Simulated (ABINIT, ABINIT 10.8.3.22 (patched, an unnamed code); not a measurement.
## LiCl (Fm-3m): G0W0 on several meshes in ABINIT

How does the mesh move the gap of LiCl (Fm-3m)?

Method: LDA and many-body steps on it, plane waves, in ABINIT 10.8.3.22 (patched build).

The database entry behind the starting cell differs from later determinations by our own check (0.1 to 0.3 % short, probably kX units), so it need not match the best structure at ambient conditions.

## 1. Starting point

Symmetry: Fm-3m, No. 225, cubic system. The conventional cell has a = 5.130 Å, b = 5.130 Å, c = 5.130 Å, α = 90.00°, β = 90.00°, γ = 90.00°. Nearest to Li lie 6 Cl at 2.56 Å. Cl has 6 Li at 2.56 Å nearest. Farther neighbours and most contacts between anions are not listed.

As a file:

```cif
data_structure
_symmetry_space_group_name_H-M 'Fm-3m'
_symmetry_Int_Tables_number 225
_cell_length_a 5.1295
_cell_length_b 5.1295
_cell_length_c 5.1295
_cell_angle_alpha 90.000
_cell_angle_beta 90.000
_cell_angle_gamma 90.000
_cell_volume 134.97
loop_
_atom_site_label
_atom_site_type_symbol
_atom_site_symmetry_multiplicity
_atom_site_Wyckoff_symbol
_atom_site_fract_x
_atom_site_fract_y
_atom_site_fract_z
_atom_site_occupancy
Li1 Li 4 a 0.00000 0.00000 0.00000 1
Cl1 Cl 4 b 0.50000 0.00000 0.00000 1
```

The cell and positions come from the Crystallography Open Database and are kept as given unless a step says otherwise.

## 2. Empty states on the mesh, 4×4×4 mesh, 176 bands

This step: ABINIT 10.8.3.22 (patched build); DFT, LDA, plane waves, norm-conserving pseudopotentials.

The sums over transitions need many empty states on a uniform mesh; this step solves for them.

Contents of run.abi:

```
acell 3*1.0 Angstrom
rprim 
  0.000000000000 2.564770000000 2.564770000000
  2.564770000000 0.000000000000 2.564770000000
  2.564770000000 2.564770000000 -0.000000000000
ntypat 2
znucl 3 17
natom 2
typat 1 2
xred 
  0.000000000000 0.000000000000 0.000000000000
  0.500000000000 0.500000000000 0.500000000000
pp_dirpath "pseudos"
pseudos "Li.upf, Cl.upf"
ecut 33
ngkpt 4 4 4
nshiftk 1
shiftk 0 0 0
kptopt 1
chksymbreak 0
iscf -2
irdden 1
istwfk *1
nband 176
nbdbuf 16
tolwfr 1e-09
nstep 60
prtvol 0
indata_prefix "in"
outdata_prefix "out"
tmpdata_prefix "tmp"
```

Command:

```
abinit run.abi > log
```

Numbers of over 12 decimals in the logs are rounded to 6 here.

Output:

```text
.Version 10.8.3.22 of ABINIT. v10.8.2 released Aug 2026.

 Symmetries : space group Fm -3 m (#225); Bravais cF (face-center cubic)
[... echo of the input left out ...]
== DATASET  1 ==================================================================
-   mpi_nproc: 1, omp_nthreads: -1 (-1 if OMP is not activated)

--- !DatasetInfo
iteration_state: {dtset: 1, }
dimensions: {natom: 2, nkpt: 8, mband: 176, nsppol: 1, nspinor: 1, nspden: 1, mpw: 2085, }
cutoff_energies: {ecut:  33.0, pawecutdg:  -1.0, }
[...]
5.45267    5.45267    5.49479    5.59344    5.59344    5.59444    5.59444    5.59444
   5.59653    5.84477    5.84477    5.84477    5.94553    5.94554    6.21449    6.22124
 prteigrs : prtvol=0 or 1, do not print more k-points.

== END DATASET(S) ==============================================================
================================================================================

 -outvars: echo values of variables after computation  --------
            nband         176
             nkpt           8
          spgroup         225
 [... the other variables as echoed above ...]

 Calculation completed.
```

The job ended after 55 s (1 MPI rank of Arm Neoverse V2, shared host; peak memory 0.1 GiB).

Numbers from this step:

```yaml
gap: 5.989 eV
k_of_the_valence_top: 0, 0, 0
k_of_the_conduction_bottom: 0, 0, 0
least_direct_gap: 5.989 eV
k_points_computed: 8
lowest_point_of_the_top_converged_band_above_the_valence_top: 148.2925 eV
```

On this mesh the gap is 5.989 eV.

The density comes from a self-consistent run that is not shown.

## 3. Screening, 4×4×4 mesh, 68 bands, screening to 141.5 eV

The RPA dielectric matrix is built and inverted for each q.

This step: RPA screening on LDA, plane waves, norm-conserving pseudopotentials.

run.abi, as its differences from that of step 2:

```diff
@@ -20,10 +20,11 @@
 chksymbreak 0
-iscf -2
-irdden 1
 istwfk *1
-nband 176
-nbdbuf 16
-tolwfr 1e-09
-nstep 60
-prtvol 0
+occopt 1
+irdwfk 1
+optdriver 3
+nband 68
+ecuteps 5.2
+inclvkb 2
+awtr 1
+symchi 1
 indata_prefix "in"
```

Command:

```
abinit run.abi > log
```

Output:

```text
.Version 10.8.3.22 of ABINIT. v10.8.2 released Aug 2026.

 Symmetries : space group Fm -3 m (#225); Bravais cF (face-center cubic)
[... echo of the input left out ...]
== DATASET  1 ==================================================================
-   mpi_nproc: 1, omp_nthreads: -1 (-1 if OMP is not activated)

--- !DatasetInfo
iteration_state: {dtset: 1, }
dimensions: {natom: 2, nkpt: 8, mband: 68, nsppol: 1, nspinor: 1, nspden: 1, mpw: 2085, }
cutoff_energies: {ecut:  33.0, pawecutdg:  -1.0, }
electrons: {nelect:   1.00000000E+01, charge:   0.00000000E+00, occopt:   1.00000000E+00, tsmear:   1.00000000E-02, }

 SCREENING: Calculation of the susceptibility and dielectric matrices

 Based on a program developped by R.W. Godby, V. Olevano, G. Onida, and L. Reining.
 Incorporated in ABINIT by V. Olevano, G.-M. Rignanese, and M. Torrent.
.Using double precision arithmetic ; gwpc =  8

[... cell and pseudopotentials left out ...]
--------------------------------------------------------------------------------

 ==== K-mesh for the wavefunctions ====
 Number of points in the irreducible wedge :     8
[... list of points left out ...]
 Together with 48 symmetry operations and time-reversal symmetry
 yields    64 points in the full Brillouin Zone.

 ==== Q-mesh for the screening function ====
 Number of points in the irreducible wedge :     8
[... list of points left out ...]
 Together with 48 symmetry operations and time-reversal symmetry
 yields    64 points in the full Brillouin Zone.

 setmesh: FFT mesh size selected  =    25x   25x   25
          total number of points  =        15625

 vcoul_init : cutoff-mode = AUXILIARY_FUNCTION
 q-points for optical limit:   1
     1)      0.000010    0.000020    0.000030

- screening: taking advantage of time-reversal symmetry
- Maximum band index for partially occupied states nbvw = 5
- Remaining bands to be divided among processors   nbcw = 63
- Number of bands treated by each node ~63

 Number of electrons calculated from density =   10.0000; Expected =   10.0000
 average of density, n =  0.043917
 r_s =    1.7583
 omega_plasma =   20.2148 [eV]

 calculating chi0 at frequencies [eV] :
  1    0.000000E+00    0.000000E+00
  2    0.000000E+00    2.021481E+01

--------------------------------------------------------------------------------
  q-point number  1        q = ( 0.000000, 0.000000, 0.000000) [r.l.u.]
--------------------------------------------------------------------------------
[... chi0 elements left out ...]
 For q-point:  0.000010 0.000020 0.000030
  dielectric constant =   2.9963
  dielectric constant without local fields =   3.5112

  Average fulfillment of the sum rule on Im[epsilon] for q-point    1 :     72.29  [%]
[... wings left out ...]
  q-point number  2        q = ( 0.250000, 0.000000, 0.000000) [r.l.u.]
--------------------------------------------------------------------------------
[... chi0 elements left out ...]
  Average fulfillment of the sum rule on Im[epsilon] for q-point    2 :     81.12  [%]

 [... 6 further q-points ...]
```

It took 12 s on 1 MPI rank; peak memory 0.21 GiB.

This step gave:

* ε∞ with local fields, on this mesh, along the program's q direction: 2.996
* the same without local fields: 3.511
* plasma frequency: 20.21 eV
* plane waves in the screening matrix: 137

Local fields lower ε∞ by 15 %. On a Γ-centred mesh this coarse the value itself is usually too large, while a short band sum pulls it down.

## 4. 4×4×4

The self-energy is evaluated for the states that the input lists, and the levels follow from it, in one-shot runs by the linearised quasiparticle equation.

This step: G0W0 on LDA, plane waves, norm-conserving pseudopotentials.

run.abi, as its differences from that of step 3:

```diff
@@ -23,8 +23,15 @@
 irdwfk 1
-optdriver 3
+optdriver 4
 nband 68
+gwcalctyp 0
+ecutsigx 33
+symsigma 1
+nkptgw 1
+kptgw 
+  0.0000000000 0.0000000000 0.0000000000
+bdgw 
+  3 9
 ecuteps 5.2
-inclvkb 2
-awtr 1
-symchi 1
+irdscr 1
+ppmodel 1
 indata_prefix "in"
```

Command:

```
abinit run.abi > log
```

Output:

```text
.Version 10.8.3.22 of ABINIT. v10.8.2 released Aug 2026.

 Symmetries : space group Fm -3 m (#225); Bravais cF (face-center cubic)
[... echo of the input left out ...]
== DATASET  1 ==================================================================
-   mpi_nproc: 1, omp_nthreads: -1 (-1 if OMP is not activated)

--- !DatasetInfo
iteration_state: {dtset: 1, }
dimensions: {natom: 2, nkpt: 8, mband: 68, nsppol: 1, nspinor: 1, nspden: 1, mpw: 2085, }
cutoff_energies: {ecut:  33.0, pawecutdg:  -1.0, }
electrons: {nelect:   1.00000000E+01, charge:   0.00000000E+00, occopt:   1.00000000E+00, tsmear:   1.00000000E-02, }

 SIGMA: Calculation of the GW corrections

 Based on a program developped by R.W. Godby, V. Olevano, G. Onida, and L. Reining.
 Incorporated in ABINIT by V. Olevano, G.-M. Rignanese, and M. Torrent.
.Using double precision arithmetic ; gwpc =  8

[... cell and pseudopotentials left out ...]
--------------------------------------------------------------------------------

 ==== K-mesh for the wavefunctions ====
 Number of points in the irreducible wedge :     8
[... list of points left out ...]
 Together with 48 symmetry operations and time-reversal symmetry
 yields    64 points in the full Brillouin Zone.

 ==== Q-mesh for screening function ====
 Number of points in the irreducible wedge :     8
[... list of points left out ...]
 Together with 48 symmetry operations and time-reversal symmetry
 yields    64 points in the full Brillouin Zone.

 vcoul_init : cutoff-mode = AUXILIARY_FUNCTION
 q-points for optical limit:   1
     1)      0.000010    0.000020    0.000030
 setmesh: FFT mesh size selected  =    36x   36x   36
          total number of points  =        46656

 Number of electrons calculated from density =   10.0000; Expected =   10.0000
 average of density, n =  0.043917
 r_s =    1.7583
 omega_plasma =   20.2148 [eV]

 === KS Band Gaps ===
  >>>> For spin  1
   Minimum direct gap =   5.9890 [eV], located at k-point      :   0.0000  0.0000  0.0000
   Fundamental gap    =   5.9890 [eV], Top of valence bands at :   0.0000  0.0000  0.0000
                                       Bottom of conduction at :   0.0000  0.0000  0.0000
 SIGMA fundamental parameters:
 PLASMON POLE MODEL  1
 number of plane-waves for SigmaX                 2085
 number of plane-waves for SigmaC and W            137
 number of plane-waves for wavefunctions          2085
 number of bands                                    68
 number of independent spin polarizations            1
 number of spinorial components                      1
 number of k-points in IBZ                           8
 number of q-points in IBZ                           8
 number of symmetry operations                      48
 number of k-points in BZ                           64
 number of q-points in BZ                           64
 number of frequencies for dSigma/dE                 9
 frequency step for dSigma/dE [eV]                0.25
 number of omega for Sigma on real axis              0
 max omega for Sigma on real axis  [eV]           0.00
 zcut for avoiding poles [eV]                     0.10

 EPSILON^-1 parameters (SCR file):
 dimension of the eps^-1 matrix on file            137
 dimension of the eps^-1 matrix used               137
 number of plane-waves for wavefunctions          2085
 number of bands                                    68
 number of q-points in IBZ                           8
 number of frequencies                               2
 number of real frequencies                          1
 number of imag frequencies                          1

 matrix elements of self-energy operator (all in [eV])

 Perturbative Calculation

--- !SelfEnergy_ee
iteration_state: {dtset: 1, }
kpoint     : [   0.000,    0.000,    0.000, ]
spin       : 1
KS_gap     :    5.989
QP_gap     :    8.883
Delta_QP_KS:    2.894
data: !SigmaeeData |
     Band     E0 <VxcDFT>   SigX SigC(E0)      Z dSigC/dE  Sig(E)    E-E0       E
        3   0.082 -14.528 -18.906   2.214   0.801  -0.249 -16.261  -1.733  -1.650
        4   0.082 -14.528 -18.906   2.214   0.801  -0.249 -16.261  -1.733  -1.650
        5   0.082 -14.528 -18.906   2.214   0.801  -0.249 -16.261  -1.733  -1.650
        6   6.071  -9.728  -4.830  -3.519   0.843  -0.187  -8.566   1.162   7.233
        7  11.664  -9.876  -4.327  -3.728   0.832  -0.201  -8.360   1.516  13.180
        8  11.664  -9.876  -4.327  -3.728   0.832  -0.201  -8.360   1.516  13.180
        9  11.664  -9.876  -4.327  -3.728   0.832  -0.201  -8.360   1.516  13.180

== END DATASET(S) ==============================================================
================================================================================

 -outvars: echo values of variables after computation  --------
           etotal      0.0000000000E+00
            nband          68
             nkpt           8
          spgroup         225
 [... the other variables as echoed above ...]

 Calculation completed.
```

Wall time 4.5 s (1 MPI rank); peak memory 0.22 GiB.

Numbers from this step:

```
G0W0 gap on the points computed              : 8.883 eV
starting gap on the mesh                     : 5.989 eV
k of the valence top                         : 0, 0, 0
k of the conduction bottom                   : 0, 0, 0
Z at the valence top                         : 0.801
Z at the conduction bottom                   : 0.843
least direct G0W0 gap on the computed points : 8.883 eV
```

The gap on the mesh goes from 5.99 eV to 8.88 eV, a correction of +2.89 eV.

## 5. Empty states on the mesh, 6×6×6 mesh, 74 bands

This step: DFT, LDA, plane waves, norm-conserving pseudopotentials.

run.abi, as its differences from that of step 4:

```diff
@@ -15,3 +15,3 @@
 ecut 33
-ngkpt 4 4 4
+ngkpt 6 6 6
 nshiftk 1
@@ -20,18 +20,10 @@
 chksymbreak 0
+iscf -2
+irdden 1
 istwfk *1
-occopt 1
-irdwfk 1
-optdriver 4
-nband 68
-gwcalctyp 0
-ecutsigx 33
-symsigma 1
-nkptgw 1
-kptgw 
-  0.0000000000 0.0000000000 0.0000000000
-bdgw 
-  3 9
-ecuteps 5.2
-irdscr 1
-ppmodel 1
+nband 74
+nbdbuf 6
+tolwfr 1e-09
+nstep 60
+prtvol 0
 indata_prefix "in"
```

Command:

```
abinit run.abi > log
```

Output:

```text
.Version 10.8.3.22 of ABINIT. v10.8.2 released Aug 2026.

 Symmetries : space group Fm -3 m (#225); Bravais cF (face-center cubic)
[... echo of the input left out ...]
== DATASET  1 ==================================================================
-   mpi_nproc: 1, omp_nthreads: -1 (-1 if OMP is not activated)

--- !DatasetInfo
iteration_state: {dtset: 1, }
dimensions: {natom: 2, nkpt: 16, mband: 74, nsppol: 1, nspinor: 1, nspden: 1, mpw: 2085, }
cutoff_energies: {ecut:  33.0, pawecutdg:  -1.0, }
[...]
2.28803    2.32496    2.35856    2.63672    2.63672    2.76243    2.90173    2.90173
   2.90173    2.93903    2.93903    2.93903    3.36131    3.36143    3.38327    3.43443
   3.43464    3.44064
 prteigrs : prtvol=0 or 1, do not print more k-points.

== END DATASET(S) ==============================================================
================================================================================

 -outvars: echo values of variables after computation  --------
            nband          74
             nkpt          16
          spgroup         225
 [... the other variables as echoed above ...]

 Calculation completed.
```

Wall time 33 s (1 MPI rank); peak memory 0.09 GiB.

Numbers from this step:

```
gap                                                           : 5.989 eV
k of the valence top                                          : 0, 0, 0
k of the conduction bottom                                    : 0, 0, 0
least direct gap                                              : 5.989 eV
k points computed                                             : 16
lowest point of the top converged band, above the valence top : 78.9661 eV
```

On this mesh the gap is 5.989 eV.

[end of part 1 of 2]

[Paths, hosts, dates, memory and timing lines, banners, echoed tables and standing remarks are left out of the program output.]

[Logs are printed without paths, hosts, clocks, repeated set-up lines and the standing remarks that a program may print on its own settings, such as how far it seeks lower states.]

[Runs of the session that timed out or met a known fault of the program may be left out.]

[Hosts, paths, dates, database ids (printed as entryN), source tags and the programs' standing remarks are cut or masked in the printed files.]

[G0W0 gaps are taken among the corrected bands and points alone; a level outside them can change the order at an edge.]

[Where the unnamed code stands beside ABINIT at settings called matched, ABINIT's density can come from a denser mesh and the files from another edition; pairs whose starting gaps differed by over 0.03 eV were left out, so agreement reads better than it is.]
